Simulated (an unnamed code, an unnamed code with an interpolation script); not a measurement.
## Settings in Wannier-interpolated G0W0: TlGaTe2 (I4/mcm)

Wanted: errors and cost of interpolated bands of TlGaTe2 (I4/mcm) under coarser or faulty settings.

Method: maximally localised Wannier functions, LDA, plane waves, PAW; PAW set soft_1, in the unnamed code.

### Step 1. Set-up

It takes space group I4/mcm (No. 140, tetragonal). Conventional cell: a = 8.429 Å, b = 8.429 Å, c = 6.865 Å, α = 90.00°, β = 90.00°, γ = 90.00°. Tl has 2 Tl at 3.43 Å and 8 Te at 3.57 Å nearest. Nearest to Ga lie 4 Te at 2.66 Å. Nearest to Te lie 2 Ga at 2.66 Å and 4 Tl at 3.57 Å. Farther neighbours and most contacts between anions are not listed.

The cell and positions come from the Crystallography Open Database and are kept as given unless a step says otherwise. Spin-orbit coupling is left out unless a step names it.

### Step 2. Wannier model on 8×8×8

Localised functions give a small Hamiltonian that interpolates between mesh points at no cost.

File input.yaml:

```yaml
crystal:
  lattice:
    - [-4.2145, 4.2145, 3.4325]
    - [4.2145, -4.2145, 3.4325]
    - [4.2145, 4.2145, -3.4325]
  atoms:
    - { symbol: Tl, position: [0.25, 0.25, 0.0] }
    - { symbol: Tl, position: [0.75, 0.75, 0.0] }
    - { symbol: Ga, position: [0.75, 0.25, 0.5] }
    - { symbol: Ga, position: [0.25, 0.75, 0.5] }
    - { symbol: Te, position: [0.67, 0.17, 0.84] }
    - { symbol: Te, position: [0.17, 0.33, 0.5] }
    - { symbol: Te, position: [0.33, 0.83, 0.16] }
    - { symbol: Te, position: [0.83, 0.67, 0.5] }
kpoints:
  mp_grid: { grid: [4, 4, 4] }
hamiltonian:
  xc: lda
  pseudopotentials: { kind: paw, paw: { folder: soft_1 }, xc_functional: pbe }
scf:
  occupations: { method: fixed }
  n_extra_bands: 129
output:
  wannier:
    kmesh: [8, 8, 8]
    projections:
      - { species: Ga, l: s, shell: 4 }
      - { species: Ga, l: p, shell: 4 }
      - { species: Te, l: p, shell: 5 }
      - { species: Tl, l: s, shell: 6 }
      - { species: Tl, l: p, shell: 6 }
    minimise: true
    write_hr: true
    seedname: w
    conv_tol: 1.0e-06
    max_iter: 20000
    stability_check: false
    disentanglement:
      window: [0.69, 16.18]
      frozen_window: [0.69, 11.12]
      conv_tol: 1.0e-08
```

On the command line:

```sh
$ dft run input.yaml --threads 2 --pin off --max-ram 92160MiB --backend cuda --events-out ev --progress --plain --runs-dir out --devices 1 --max-vram 13GiB
```

Numbers of over 12 decimals in the logs are rounded to 6 here.

Output:

```text
scf.n_extra_bands = 129 over 58 filled bands (N_el = 116.0): the run solves 187 bands
GPUs: using 1 of 1 available (devices: 1).
Engine: dft, x86_64-unknown-linux-gnu
Pseudopotentials: kind: paw
Pseudopotential: Tl, paw, valence charge 13, recommended cutoff 420 eV (normal), soft_1/Tl.paw
Pseudopotential: Ga, paw, valence charge 13, recommended cutoff 420 eV (normal), soft_1/Ga.paw
Pseudopotential: Te, paw, valence charge 16, recommended cutoff 420 eV (normal), soft_1/Te.paw
Functional definition: SPW92
  exchange = slater_x
  correlation = pw_c
device memory: the entry about to start is reckoned to put 4.1 GiB on a device that reports 63.4 GiB free (of which the cap on the GPU budget leaves the run 13.0 GiB)
GPU FFT provider: cuFFT
GPU libraries: cuBLAS 13.8.2, cuFFT 12.4.0, cuSOLVER 12.3.4
Crystal: 8 atoms, lattice volume = 243.872 Å³
Basis set: ecut = 420 eV, 4723 PW (Γ)
Bands: 187, of which v1, the nominal top of the filled ones, is band 58 counted from 1 (57 counted from 0)
Symmetry: 16 space group operations
Space group: I4/mcm (ITA 140), of the structure as read, at distance tolerance 6.2e-5 Å
k-points: 13 of 64
Non-local potential: Tl, projectors of the file, l = 0: 2, l = 1: 2, l = 2: 2, l = 3: 1
Non-local potential: Ga, projectors of the file, l = 0: 2, l = 1: 2, l = 2: 3, l = 3: 1
Non-local potential: Te, projectors of the file, l = 0: 2, l = 1: 2, l = 2: 2, l = 3: 1
PAW form: soft (Blöchl's): semilocal exchange-correlation on the pseudo side does not see the compensation charge
PAW frozen core: Tl, regenerated for the run's functional, and the local potential with it (the file was generated under x = pbe(κ = 0.804, μ = 0.219515), c = pbe(β = 0.066725))
PAW frozen core: Ga, regenerated for the run's functional, and the local potential with it (the file was generated under x = pbe(κ = 0.804, μ = 0.219515), c = pbe(β = 0.066725))
PAW frozen core: Te, regenerated for the run's functional, and the local potential with it (the file was generated under x = pbe(κ = 0.804, μ = 0.219515), c = pbe(β = 0.066725))
PAW one-centre angular grid: Tl, 590 points (default); XC on 64 Gauss nodes
PAW one-centre angular grid: Ga, 590 points (default); XC on 64 Gauss nodes
PAW one-centre angular grid: Te, 590 points (default); XC on 64 Gauss nodes
Initial density: superposition of atomic densities (chi_scale 0.1, normalization cell, long waves kept (reshape's long-wave potential 0.03 eV rms))
Initial wavefunctions: pseudopotential atomic-orbital guess
GPU buffer pool allocated for 110592 grid points (all kernels)
GPU transforms: local potential and band sums: pruned to the plane-wave sphere, on 45×45×45
Functional: x = slater, c = lda
[...]
SCF iter   4: F=—  HF=-57021.837915 eV  |F-HF|=—  |Δ(HF+E_count)|=   1.38e-3  Δρ=4.70e-4  dr2=3.97e-4  ethr=1.49e-5  ⟨swp⟩=2.2  Hψ=1362  notcnv=0  defer=1651
SCF iter   5: F=—  HF=-57021.837125 eV  |F-HF|=—  |Δ(HF+E_count)|=   7.90e-4  Δρ=2.23e-4  dr2=9.26e-5  ethr=3.42e-7  ⟨swp⟩=2.0  Hψ=1357  notcnv=0  defer=1649
SCF iter   6: F=—  HF=-57021.837584 eV  |F-HF|=—  |Δ(HF+E_count)|=   4.59e-4  Δρ=6.55e-5  dr2=7.60e-6  ethr=7.98e-8  ⟨swp⟩=2.0  Hψ=1903  notcnv=0  defer=1605
SCF iter   7: F=—  HF=-57021.837584 eV  |F-HF|=—  |Δ(HF+E_count)|=   7.27e-8  Δρ=1.74e-5  dr2=1.05e-6  ethr=6.55e-9  ⟨swp⟩=2.1  Hψ=1580  notcnv=0  defer=1605
SCF iter   8: F=-57021.837584 eV  HF=-57021.837584 eV  |F-HF|=3.81e-9  |Δ(HF+E_count)|=   3.60e-8  Δρ=3.32e-6  dr2=2.42e-8  ethr=8.62e-11  ⟨swp⟩=15.4  Hψ=26358  notcnv=0
SCF 1 converged in 8 iterations: F = -57021.837584 eV  dr2 = 2.42e-8
[...]
device memory: the entry about to start is reckoned to put 4.5 GiB (of the 4.7 GiB reckoned in all, the device holds 0.2 GiB already) on a device that reports 62.4 GiB free (of which the cap on the GPU budget leaves the run 12.8 GiB)
NSCF: frozen V_eff on 13 k-points
[...]
device memory: the entry about to start is reckoned to put 4.0 GiB on a device that reports 57.9 GiB free (of which the cap on the GPU budget leaves the run 13.0 GiB)
NSCF: frozen V_eff on 63 k-points
the Wannier pass solved 63 of the 512 points of its mesh, and has the states at the others by symmetry: states obtained by the crystal's operations at points that were solved too leave a residual of 4.95e-13 eV (read by the count's bands and the next), within 6.67e-6 eV
SCF converged after 8 iterations
Free energy (F): -57021.837584 eV
Harris-Foulkes:  -57021.837584 eV  (|F-HF|=3.81e-9)
Internal energy: -57021.837584 eV  (E = F + TS)
E sigma→0 (E₀):  -57021.837584 eV
Fermi energy:    7.896086 eV
--- Per-component energies (eV) ---
  E_band       = -1224.989175
  E_kinetic    = 1447.767177
  E_local      = -11726.205749  (includes V_loc(G=0)·N_el)
  E_nonlocal   = 741.372495
  E_hartree    = 5989.039949
  E_xc         = -983.184510
  E_vxc        = -770.788789  (∫ρ·V_xc dr)
  E_paw        = -41680.164318  (= ΣΔE_a)
  E_vpaw       = -2895.214509  (= ΣTr[D̂ρ^β])
  E_aug_tail   = -0.000247  (compensation charges beyond the density's cutoff)
  E_ewald      = -10816.351031
  E_core_change = 5.888649  (= ΣΔE_core)
  E_smearing   = -0.000000  (= −TS)
  E_closure    = -0.000000  (closes the sum)
  Σ components = -57021.837584   (vs F -57021.837584, Δ=0.00e0)
--- Band table (eV; the first three rows and the last of 13) ---
  k-point 0: bands = [... 54 lower, 6.8892, 6.8892, 7.0821, 7.2511, 10.1631, 10.6693, 10.8143, 11.0213, ... 125 higher]
  k-point 1: bands = [... 54 lower, 6.2273, 7.0345, 7.1770, 7.4819, 9.5449, 9.5864, 9.9747, 10.9529, ... 125 higher]
  k-point 2: bands = [... 54 lower, 6.3001, 7.0340, 7.0539, 7.0705, 8.9360, 9.1447, 9.8021, 9.9999, ... 125 higher]
  k-point 12: bands = [... 54 lower, 6.4768, 6.4768, 7.4424, 7.8961, 8.2640, 9.1932, 10.6162, 10.6424, ... 125 higher]
Wannier search: line search 1 of at most 20000: gauge-dependent spread (as the search counts it) 20.8683057 Å², largest recent change 1.2e0 Å² against conv_tol 1.0e-6 Å², 0 stops escaped
```

Wall time 70 s (1 × NVIDIA H100 80GB HBM3 (shared by 6 runs) with 2 threads of AMD EPYC 7R13 (Zen 3), shared host); peak memory 4.5 GiB.

Numbers from this step:

```
gauge-invariant spread     : 88.75 Å²
diagonal spread            : 0.04523 Å²
off-diagonal spread        : 18.43 Å²
total spread               : 107.2 Å²
least projectability       : 0.2193
localisation steps         : 47
disentanglement steps      : 118
r.m.s. interpolation error : 6.84e-4 eV
r.m.s. error near the gap  : 8.86e-4 eV
```

Near the gap the model misses directly solved bands by 0.9 meV r.m.s. and by 7 meV at most in the window tested. This tests the starting bands, not the corrections carried with them.

### Step 3. Wannier model on 4×4×4

Changes to input.yaml since step 2:

```diff
@@ -24,3 +24,3 @@
   wannier:
-    kmesh: [8, 8, 8]
+    kmesh: [4, 4, 4]
     projections:
```

Output:

```text
[...]
GPUs: using 1 of 1 available (devices: 1).
[...]
GPU FFT provider: cuFFT
GPU libraries: cuBLAS 13.8.2, cuFFT 12.4.0, cuSOLVER 12.3.4
Crystal: 8 atoms, lattice volume = 243.872 Å³
Basis set: ecut = 420 eV, 4723 PW (Γ)
Bands: 187, of which v1, the nominal top of the filled ones, is band 58 counted from 1 (57 counted from 0)
Symmetry: 16 space group operations
[...]
k-points: 13 of 64
[...]
GPU buffer pool allocated for 110592 grid points (all kernels)
[...]
SCF iter   1: F=—  HF=-57022.296685 eV  |F-HF|=—  |Δ(HF+E_count)|=         —  Δρ=2.32e-2  dr2=1.37e0  ethr=3.10e-3  ⟨swp⟩=4.9  Hψ=8762  notcnv=0  defer=1647
[...]
SCF iter   8: F=-57021.837584 eV  HF=-57021.837584 eV  |F-HF|=3.81e-9  |Δ(HF+E_count)|=   3.60e-8  Δρ=3.32e-6  dr2=2.42e-8  ethr=8.62e-11  ⟨swp⟩=15.4  Hψ=26358  notcnv=0
SCF 1 converged in 8 iterations: F = -57021.837584 eV  dr2 = 2.42e-8
[...]
NSCF: frozen V_eff on 13 k-points
[...]
SCF converged after 8 iterations
Free energy (F): -57021.837584 eV
[...]
Internal energy: -57021.837584 eV  (E = F + TS)
E sigma→0 (E₀):  -57021.837584 eV
Fermi energy:    7.896086 eV
[...]
--- Band table (eV; the first three rows and the last of 13) ---
  k-point 0: bands = [... 54 lower, 6.8892, 6.8892, 7.0821, 7.2511, 10.1631, 10.6693, 10.8143, 11.0213, ... 125 higher]
  k-point 1: bands = [... 54 lower, 6.2273, 7.0345, 7.1770, 7.4819, 9.5449, 9.5864, 9.9747, 10.9529, ... 125 higher]
  k-point 2: bands = [... 54 lower, 6.3001, 7.0340, 7.0539, 7.0705, 8.9360, 9.1447, 9.8021, 9.9999, ... 125 higher]
  k-point 12: bands = [... 54 lower, 6.4768, 6.4768, 7.4424, 7.8961, 8.2640, 9.1932, 10.6162, 10.6424, ... 125 higher]
[...]
```

It took 17 s on 1 × NVIDIA H100 80GB HBM3 (shared by 6 runs) with 2 threads; peak memory 1.4 GiB; 14 s of CPU time.

Numbers from this step:

| Item | Value |
| --- | --- |
| gauge-invariant spread | 76.88 Å² |
| diagonal spread | 0.04079 Å² |
| off-diagonal spread | 19.38 Å² |
| total spread | 96.30 Å² |
| least projectability | 0.2193 |
| localisation steps | 23 |
| disentanglement steps | 44 |
| r.m.s. interpolation error | 0.01031 eV |
| r.m.s. error near the gap | 0.01310 eV |

Near the gap the model misses directly solved bands by 13.1 meV r.m.s. and by 68 meV at most in the window tested. This tests the starting bands, not the corrections carried with them.

Frozen up to 3.23 eV; above it the model need not follow the bands. Electronic bands along the path, in eV, zero at the valence-band top; v1 is the highest filled band, c1 the lowest empty one:

```csv
point,v4,v3,v2,v1,c1,c2,c3,c4
Γ,-1.01,-1.01,-0.81,-0.65,2.27,2.77,2.92,3.13
halfway,-1.67,-0.86,-0.72,-0.41,1.65,1.69,2.08,3.06
X,-1.60,-0.86,-0.84,-0.83,1.04,1.25,1.91,2.10
halfway,-1.43,-1.23,-0.94,-0.39,0.58,0.87,2.32,2.41
M,-1.42,-1.42,-0.45,0.00,0.37,1.30,2.72,2.75
halfway,-1.50,-1.25,-1.01,-0.58,1.04,1.48,2.14,2.96
Γ,-1.01,-1.01,-0.81,-0.65,2.27,2.77,2.92,3.13
halfway,-1.08,-1.08,-0.82,-0.68,1.16,2.45,2.55,2.55
Z,-1.27,-1.27,-0.48,-0.02,0.35,1.74,1.87,2.00
jump to Z0,-1.27,-1.27,-0.48,-0.02,0.35,1.74,1.87,2.00
halfway,-1.40,-1.40,-0.46,0.00,0.34,1.42,2.37,2.37
M,-1.42,-1.42,-0.45,0.00,0.37,1.30,2.72,2.75
jump to X,-1.60,-0.86,-0.84,-0.83,1.04,1.25,1.91,2.10
halfway,-1.47,-1.31,-0.68,-0.51,0.22,1.90,2.02,2.76
P,-1.35,-1.35,-0.87,-0.87,1.18,1.18,3.27,3.27
halfway,-1.44,-1.44,-0.96,-0.96,1.28,1.28,3.05,3.05
N,-1.15,-1.15,-0.95,-0.95,1.32,1.32,2.67,2.67
halfway,-1.50,-1.17,-1.15,-0.58,1.53,2.41,2.57,2.80
Γ,-1.01,-1.01,-0.81,-0.65,2.27,2.77,2.92,3.13
```

The same for Kohn-Sham, solved directly:

```csv
point,v4,v3,v2,v1,c1,c2,c3,c4
Γ,-1.01,-1.01,-0.81,-0.65,2.27,2.77,2.92,3.13
X,-1.60,-0.86,-0.84,-0.83,1.04,1.25,1.91,2.10
M,-1.42,-1.42,-0.45,0.00,0.37,1.30,2.72,2.75
Γ,-1.01,-1.01,-0.81,-0.65,2.27,2.77,2.92,3.13
Z,-1.28,-1.28,-0.48,-0.02,0.36,1.76,1.93,1.96
Z0,-1.28,-1.28,-0.48,-0.02,0.36,1.76,1.93,1.96
M,-1.42,-1.42,-0.45,0.00,0.37,1.30,2.72,2.75
X,-1.60,-0.86,-0.84,-0.83,1.04,1.25,1.91,2.10
P,-1.35,-1.35,-0.87,-0.87,1.18,1.18,3.26,3.26
N,-1.15,-1.15,-0.95,-0.95,1.32,1.32,2.67,2.67
Γ,-1.01,-1.01,-0.81,-0.65,2.27,2.77,2.92,3.13
```

### Step 4. A faulty Wannier input

Changes to input.yaml since step 3:

```diff
@@ -38,4 +38,4 @@
     disentanglement:
-      window: [0.69, 16.18]
-      frozen_window: [0.69, 11.12]
+      window: [0.69, 8.12]
+      frozen_window: [0.69, 7.92]
       conv_tol: 1.0e-08
```

Output:

```text
scf.n_extra_bands = 129 over 58 filled bands (N_el = 116.0): the run solves 187 bands
GPUs: using 1 of 1 available (devices: 1).
Engine: dft, x86_64-unknown-linux-gnu
Pseudopotentials: kind: paw
Pseudopotential: Tl, paw, valence charge 13, recommended cutoff 420 eV (normal), soft_1/Tl.paw
Pseudopotential: Ga, paw, valence charge 13, recommended cutoff 420 eV (normal), soft_1/Ga.paw
Pseudopotential: Te, paw, valence charge 16, recommended cutoff 420 eV (normal), soft_1/Te.paw
Functional definition: SPW92
  exchange = slater_x
  correlation = pw_c
device memory: the entry about to start is reckoned to put 4.1 GiB on a device that reports 58.6 GiB free (of which the cap on the GPU budget leaves the run 13.0 GiB)
GPU FFT provider: cuFFT
GPU libraries: cuBLAS 13.8.2, cuFFT 12.4.0, cuSOLVER 12.3.4
Crystal: 8 atoms, lattice volume = 243.872 Å³
Basis set: ecut = 420 eV, 4723 PW (Γ)
Bands: 187, of which v1, the nominal top of the filled ones, is band 58 counted from 1 (57 counted from 0)
Symmetry: 16 space group operations
Space group: I4/mcm (ITA 140), of the structure as read, at distance tolerance 6.2e-5 Å
k-points: 13 of 64
Non-local potential: Tl, projectors of the file, l = 0: 2, l = 1: 2, l = 2: 2, l = 3: 1
Non-local potential: Ga, projectors of the file, l = 0: 2, l = 1: 2, l = 2: 3, l = 3: 1
Non-local potential: Te, projectors of the file, l = 0: 2, l = 1: 2, l = 2: 2, l = 3: 1
PAW form: soft (Blöchl's): semilocal exchange-correlation on the pseudo side does not see the compensation charge
[...]
NSCF: frozen V_eff on 13 k-points
[...]
device memory: the entry about to start is reckoned to put 3.2 GiB on a device that reports 57.3 GiB free (of which the cap on the GPU budget leaves the run 13.0 GiB)
NSCF: frozen V_eff on 17 k-points
the Wannier pass solved 17 of the 64 points of its mesh, and has the states at the others by symmetry: states obtained by the crystal's operations at points that were solved too leave a residual of 5.16e-13 eV (read by the count's bands and the next), within 8.33e-6 eV
SCF converged after 8 iterations
Free energy (F): -57021.837584 eV
Harris-Foulkes:  -57021.837584 eV  (|F-HF|=3.81e-9)
Internal energy: -57021.837584 eV  (E = F + TS)
E sigma→0 (E₀):  -57021.837584 eV
Fermi energy:    7.896086 eV
--- Per-component energies (eV) ---
  E_band       = -1224.989175
  E_kinetic    = 1447.767177
  E_local      = -11726.205749  (includes V_loc(G=0)·N_el)
  E_nonlocal   = 741.372495
  E_hartree    = 5989.039949
  E_xc         = -983.184510
  E_vxc        = -770.788789  (∫ρ·V_xc dr)
  E_paw        = -41680.164318  (= ΣΔE_a)
  E_vpaw       = -2895.214509  (= ΣTr[D̂ρ^β])
  E_aug_tail   = -0.000247  (compensation charges beyond the density's cutoff)
  E_ewald      = -10816.351031
  E_core_change = 5.888649  (= ΣΔE_core)
  E_smearing   = -0.000000  (= −TS)
  E_closure    = -0.000000  (closes the sum)
  Σ components = -57021.837584   (vs F -57021.837584, Δ=0.00e0)
--- Band table (eV; the first three rows and the last of 13) ---
  k-point 0: bands = [... 54 lower, 6.8892, 6.8892, 7.0821, 7.2511, 10.1631, 10.6693, 10.8143, 11.0213, ... 125 higher]
  k-point 1: bands = [... 54 lower, 6.2273, 7.0345, 7.1770, 7.4819, 9.5449, 9.5864, 9.9747, 10.9529, ... 125 higher]
  k-point 2: bands = [... 54 lower, 6.3001, 7.0340, 7.0539, 7.0705, 8.9360, 9.1447, 9.8021, 9.9999, ... 125 higher]
  k-point 12: bands = [... 54 lower, 6.4768, 6.4768, 7.4424, 7.8961, 8.2640, 9.1932, 10.6162, 10.6424, ... 125 higher]
```

The job ended after 17 s (1 × NVIDIA H100 80GB HBM3 (shared by 6 runs) with 2 threads; peak memory 1.4 GiB).

The self-consistent loop converged; the step after it was not made. The program's words: output.wannier: at mesh point 0 (counted from 0) output.wannier.disentanglement.window holds 14 states for 28 functions, beside 0 of inner shells that are left out. Raise the window's top, and output.wannier.disentanglement.top_band where it is typed. No Wannier file is written

The fault put into this input: an outer window with too few states.

### Step 5. G0W0: 4×4×4 mesh, 1017 empty bands, screening to 150 eV, PAW set soft_1 files

G0W0 replaces the xc potential by the self-energy, built once from these orbitals. Only a window of levels is corrected, while the sums run over the empty bands that the input names.

This step: G0W0 on LDA, plane waves, PAW; PAW set soft_1.

input.yaml, the sections that differ from step 4:

```yaml
scf:
  occupations: { method: fixed }
gw:
  n_empty_bands: 1017
  ecut_chi: 150.0
  qp_bands: [v14, c7]
  screening: { model: contour_deformation }
# crystal, kpoints, hamiltonian: as in step 4
# output: removed
```

Output:

```text
GPUs: using 1 of 1 available (devices: 1).
[...]
GPU FFT provider: cuFFT
GPU libraries: cuBLAS 13.8.2, cuFFT 12.4.0, cuSOLVER 12.3.4
Crystal: 8 atoms, lattice volume = 243.872 Å³
Basis set: ecut = 420 eV, 4723 PW (Γ)
Bands: 70, of which v1, the nominal top of the filled ones, is band 58 counted from 1 (57 counted from 0)
Symmetry: 16 space group operations
[...]
k-points: 13 of 64
[...]
0    52      4.5102   -14.5414     2.4920   -11.7211  0.7008     4.1791     4.1819  root
[...]
12    62     10.6425    -7.3296    -3.9434   -11.5203  0.7614    10.8909    10.8898  root
    12    63     10.6425    -7.3296    -3.9434   -11.5203  0.7614    10.8909    10.8898  root
    12    64     10.7159    -8.2637    -3.8657   -12.4038  0.7662    10.9921    10.9903  root
    12    65     10.7159    -8.2637    -3.8657   -12.4038  0.7662    10.9921    10.9903  root
[key lines of the parts left out:]
SCF converged after 9 iterations
Free energy (F): -57021.837584 eV
Fermi energy:    7.896113 eV
```

It took 6.3 min on 1 × NVIDIA H100 80GB HBM3 (shared by 6 runs) with 2 threads; peak memory 3.4 GiB; 11 min of CPU time.

The G0W0 gap on the mesh is 0.958 eV.

(Continued in part 2 of 2.)

[Paths, hosts, dates, memory and timing lines, banners, echoed tables and standing remarks are left out of the program output.]

[Logs are printed without paths, hosts, clocks, repeated set-up lines and the standing remarks that a program may print on its own settings, such as how far it seeks lower states.]

[Runs of the session that timed out or met a known fault of the program may be left out.]

[Hosts, paths, dates, database ids (printed as entryN), source tags and the programs' standing remarks are cut or masked in the printed files.]
